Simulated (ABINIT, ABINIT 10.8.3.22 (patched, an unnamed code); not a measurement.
# Quasiparticle gap of KI (Pm-3m) in ABINIT

Aim: the G0W0 gap of KI (Pm-3m) on LDA, step by step.

Main program and level: ABINIT 10.8.3.22 (patched build); LDA and many-body steps on it, plane waves.

## Step 1: Starting point

It takes space group Pm-3m (No. 221, cubic). Conventional cell: a = 4.291 Å, b = 4.291 Å, c = 4.291 Å, α = 90.00°, β = 90.00°, γ = 90.00°. Nearest to K lie 8 I at 3.72 Å. Nearest to I lie 8 K at 3.72 Å. Farther neighbours and most contacts between anions are not listed.

The cell and positions are those that the Materials Project relaxed with its own functionals (PBE, PBE+U or r2SCAN), kept fixed. This is not the form that KI usually takes at ambient conditions. Spin-orbit coupling is left out unless a step names it.

## Step 2: Ground state

This step: ABINIT 10.8.3.22 (patched build); DFT, LDA, plane waves, norm-conserving pseudopotentials.

The ground-state density comes first.

The input, run.abi:

```
acell 3*1.0 Angstrom
rprim 
  4.291196660000 0.000000000000 0.000000000000
  0.000000000000 4.291196660000 0.000000000000
  0.000000000000 0.000000000000 4.291196660000
ntypat 2
znucl 19 53
natom 2
typat 1 2
xred 
  0.000000000000 0.000000000000 0.000000000000
  0.500000000000 0.500000000000 0.500000000000
pp_dirpath "pseudos"
pseudos "K.upf, I.upf"
ecut 32
ngkpt 6 6 6
nshiftk 1
shiftk 0 0 0
kptopt 1
chksymbreak 0
nband 13
occopt 1
tolvrs 1e-10
nstep 60
prtwf 0
optforces 0
optstress 0
indata_prefix "in"
outdata_prefix "out"
tmpdata_prefix "tmp"
```

Started as:

```
> abinit run.abi > log
```

Numbers of over 12 decimals in the logs are rounded to 6 here.

The log of the run:

```text
.Version 10.8.3.22 of ABINIT. v10.8.2 released Aug 2026.

 Symmetries : space group Pm -3 m (#221); Bravais cP (primitive cubic)
================================================================================
 Values of the parameters that define the memory need of the present run
     intxc =       0    ionmov =       0      iscf =       7    lmnmax =       6
     lnmax =       6     mgfft =      45  mpssoang =       3    mqgrid =    3001
     natom =       2  nloc_mem =       1    nspden =       1   nspinor =       1
    nsppol =       1      nsym =      48    n1xccc =    2501    ntypat =       2
    occopt =       1   xclevel =       1
-    mband =          13        mffmem =           1         mkmem =          20
       mpw =        4633          nfft =       91125          nkpt =          20
================================================================================
  Rough estimation (10% accuracy) of disk space for files :
================================================================================

--------------------------------------------------------------------------------
------------- Echo of variables that govern the present computation ------------
--------------------------------------------------------------------------------
 -outvars: echo values of preprocessed input variables --------
            acell      1.8897261259E+00  1.8897261259E+00  1.8897261259E+00 Bohr

      chksymbreak           0
             ecut      3.20000000E+01 Hartree
-          fftalg         112

              ixc       -1012
              kpt      0.00000000E+00  0.00000000E+00  0.00000000E+00
                       1.66666667E-01  0.00000000E+00  0.00000000E+00
                       3.33333333E-01  0.00000000E+00  0.00000000E+00
                       5.00000000E-01  0.00000000E+00  0.00000000E+00
                       1.66666667E-01  1.66666667E-01  0.00000000E+00
                       3.33333333E-01  1.66666667E-01  0.00000000E+00
                       5.00000000E-01  1.66666667E-01  0.00000000E+00
                       3.33333333E-01  3.33333333E-01  0.00000000E+00
                       5.00000000E-01  3.33333333E-01  0.00000000E+00
   [... 9 further rows ...]
                       5.00000000E-01  5.00000000E-01  3.33333333E-01
                       5.00000000E-01  5.00000000E-01  5.00000000E-01
         kptrlatt        6    0    0      0    6    0      0    0    6
          kptrlen      4.86551186E+01
P           mkmem          20
            natom           2
            nband          13
            ngfft          45      45      45
             nkpt          20
            nstep          60
             nsym          48
           ntypat           2
              occ      2.000000  2.000000  2.000000  2.000000  2.000000  2.000000
                       2.000000  2.000000  0.000000  0.000000  0.000000  0.000000
                       0.000000
        optforces           0
        optstress           0
            prtwf           0
            rprim      4.2911966600E+00  0.0000000000E+00  0.0000000000E+00
[...]
spgroup         221

           tolvrs      1.00000000E-10

             xred      0.0000000000E+00  0.0000000000E+00  0.0000000000E+00
[...]
znucl       19.00000   53.00000

================================================================================

 chkinp: Checking input parameters for consistency.

================================================================================
== DATASET  1 ==================================================================
-   mpi_nproc: 1, omp_nthreads: -1 (-1 if OMP is not activated)

--- !DatasetInfo
iteration_state: {dtset: 1, }
dimensions: {natom: 2, nkpt: 20, mband: 13, nsppol: 1, nspinor: 1, nspden: 1, mpw: 4633, }
cutoff_energies: {ecut:  32.0, pawecutdg:  -1.0, }
electrons: {nelect:   1.60000000E+01, charge:   0.00000000E+00, occopt:   1.00000000E+00, tsmear:   1.00000000E-02, }

 Real(R)+Recip(G) space primitive vectors, cartesian coordinates (Bohr,Bohr^-1):
 R(1)=  8.1091864  0.0000000  0.0000000  G(1)=  0.1233169  0.0000000  0.0000000
 R(2)=  0.0000000  8.1091864  0.0000000  G(2)=  0.0000000  0.1233169  0.0000000
 R(3)=  0.0000000  0.0000000  8.1091864  G(3)=  0.0000000  0.0000000  0.1233169
 Unit cell volume ucvol=  5.3325122E+02 bohr^3
 Angles (23,13,12)=  9.00000000E+01  9.00000000E+01  9.00000000E+01 degrees

 getcut: wavevector=  0.0000  0.0000  0.0000  ngfft=  45  45  45
         ecut(hartree)=     32.000   => boxcut(ratio)=   2.13076

--- Pseudopotential description ------------------------------------------------
- K Generated using ONCVPSP code by D. R. Hamann
- 19.00000   9.00000  180309                  znucl, zion, pspdat
12 -1012 2 -1 2170                            pspcod,pspxc,lmax,lloc,mmax
     nproj     2     2     2
  pspatm : epsatm=    8.21740868
         --- l  ekb(1:nproj) -->
[...]
pspatm: atomic psp has been read  and splines computed

- I Generated using ONCVPSP code by D. R. Hamann
- 53.00000   7.00000  180309                  znucl, zion, pspdat
12 -1012 2 -1 1182                            pspcod,pspxc,lmax,lloc,mmax
     nproj     2     2     2
  pspatm : epsatm=   17.18700033
         --- l  ekb(1:nproj) -->
[...]
2    4.094654    0.714134
 pspatm: atomic psp has been read  and splines computed

   4.06470544E+02                                ecore*ucvol(ha*bohr**3)
--------------------------------------------------------------------------------

_setup2: Arith. and geom. avg. npw (full set) are    4611.162    4611.150

================================================================================

--- !BeginCycle
iteration_state: {dtset: 1, }
solver: {iscf: 7, nstep: 60, nline: 4, wfoptalg: 0, }
tolerances: {tolvrs: 1.00E-10, }

     iter   Etot(hartree)      deltaE(h)  residm     vres2
 ETOT  1  -43.024392474786    -4.302E+01 2.953E-02 4.489E+01
 ETOT  2  -43.040576178116    -1.618E-02 6.782E-03 2.387E+00
 ETOT  3  -43.040683399655    -1.072E-04 2.536E-03 1.878E-01
 ETOT  4  -43.040690849168    -7.450E-06 9.200E-04 1.192E-02
 ETOT  5  -43.040691505800    -6.566E-07 1.077E-03 2.637E-04
 ETOT  6  -43.040691536720    -3.092E-08 3.488E-04 3.639E-06
 ETOT  7  -43.040691536910    -1.903E-10 5.752E-04 5.497E-08
 ETOT  8  -43.040691536917    -6.430E-12 2.284E-04 2.014E-09
 ETOT  9  -43.040691536918    -1.535E-12 4.090E-04 5.708E-11

 At SCF step    9       vres2   =  5.71E-11 < tolvrs=  1.00E-10 =>converged.

--- !ResultsGS
iteration_state: {dtset: 1, }
comment   : Summary of ground state results
lattice_vectors:
- [  8.1091864,   0.0000000,   0.0000000, ]
- [  0.0000000,   8.1091864,   0.0000000, ]
- [  0.0000000,   0.0000000,   8.1091864, ]
lattice_lengths: [   8.10919,    8.10919,    8.10919, ]
lattice_angles: [ 90.000,  90.000,  90.000, ] # degrees, (23, 13, 12)
lattice_volume:   5.3325122E+02
convergence: {deltae: -1.535E-12, res2:  5.708E-11, residm:  4.090E-04, diffor:  0.000E+00, }
etotal    :  -4.30406915E+01
entropy   :   0.00000000E+00
fermie    :   4.82484516E-02
cartesian_stress_tensor: null
pressure_GPa: null
xred      :
- [  0.0000E+00,   0.0000E+00,   0.0000E+00,  K]
- [  5.0000E-01,   5.0000E-01,   5.0000E-01,  I]
cartesian_forces: null
force_length_stats: {min: null, max: null, mean: null, }

 Integrated electronic density in atomic spheres:
 ------------------------------------------------
 Atom  Sphere_radius  Integrated_density
    1        2.00000          6.90475493
    2        2.00000          2.94560272
================================================================================

 ----iterations are completed or convergence reached----

 Mean square residual over all n,k,spin=   53.228E-07; max=  40.904E-05
 reduced coordinates (array xred) for    2 atoms
       0.000000000000      0.000000000000      0.000000000000
       0.500000000000      0.500000000000      0.500000000000
 rms dE/dt=  0.0000E+00; max dE/dt=  0.0000E+00; dE/dt below (all hartree)
    1       0.000000000000      0.000000000000      0.000000000000
    2       0.000000000000      0.000000000000      0.000000000000

 cartesian coordinates (angstrom) at end:
    1      0.000000     0.000000     0.000000
    2      2.145598     2.145598     2.145598
 length scales=  1.889726125908  1.889726125908  1.889726125908 bohr
              =  1.000000000000  1.000000000000  1.000000000000 angstroms
 prteigrs : about to open file out_EIG
 Fermi (or HOMO) energy (hartree) =   0.04825   Average Vxc (hartree)=  -0.30093
 Eigenvalues (hartree) for nkpt=  20  k points:
 kpt#   1, nband= 13, wtk=  0.00463, kpt=  0.0000  0.0000  0.0000 (reduced coord)
  -1.01904   -0.41802   -0.41802   -0.41802   -0.36608    0.03471    0.03471    0.03471
   0.15790    0.21593    0.21593    0.35111    0.35111
 prteigrs : prtvol=0 or 1, do not print more k-points.

--- !EnergyTerms
iteration_state     : {dtset: 1, }
comment             : Components of total free energy in Hartree
kinetic             :  1.34097674024351E+01
hartree             :  8.49133841721101E+00
xc                  : -1.02034606461527E+01
Ewald energy        : -2.89728573910438E+01
psp_core            :  7.62249630349813E-01
local_psp           : -3.28389871926397E+01
non_local_psp       :  6.31125824292217E+00
total_energy        : -4.30406915369181E+01
total_energy_eV     : -1.17119688170520E+03
band_energy         : -5.22618761121202E+00

== END DATASET(S) ==============================================================
================================================================================

 -outvars: echo values of variables after computation  --------
           etotal     -4.3040691537E+01
            nband          13
             nkpt          20
          spgroup         221
 [... the other variables as echoed above ...]

 Calculation completed.
```

It took 27 s on 1 MPI rank of Arm Neoverse V2, shared host; peak memory 0.09 GiB.

Numbers from this step:

- total energy: -1171.1969 eV
- gap: 2.984 eV
- k of the valence top: 0.5, 0.5, 0
- k of the conduction bottom: 0, 0, 0
- least direct gap: 3.352 eV

The gap is indirect, with the least direct gap 0.37 eV higher.

(Continued in part 2 of 3.)

[Paths, hosts, dates, memory and timing lines, banners, echoed tables and standing remarks are left out of the program output.]

[Logs are printed without paths, hosts, clocks, repeated set-up lines and the standing remarks that a program may print on its own settings, such as how far it seeks lower states.]

[Runs of the session that timed out or met a known fault of the program may be left out.]

[Hosts, paths, dates, database ids (printed as entryN), source tags and the programs' standing remarks are cut or masked in the printed files.]

[G0W0 gaps are taken among the corrected bands and points alone; a level outside them can change the order at an edge.]

[Where the unnamed code stands beside ABINIT at settings called matched, ABINIT's density can come from a denser mesh and the files from another edition; pairs whose starting gaps differed by over 0.03 eV were left out, so agreement reads better than it is.]
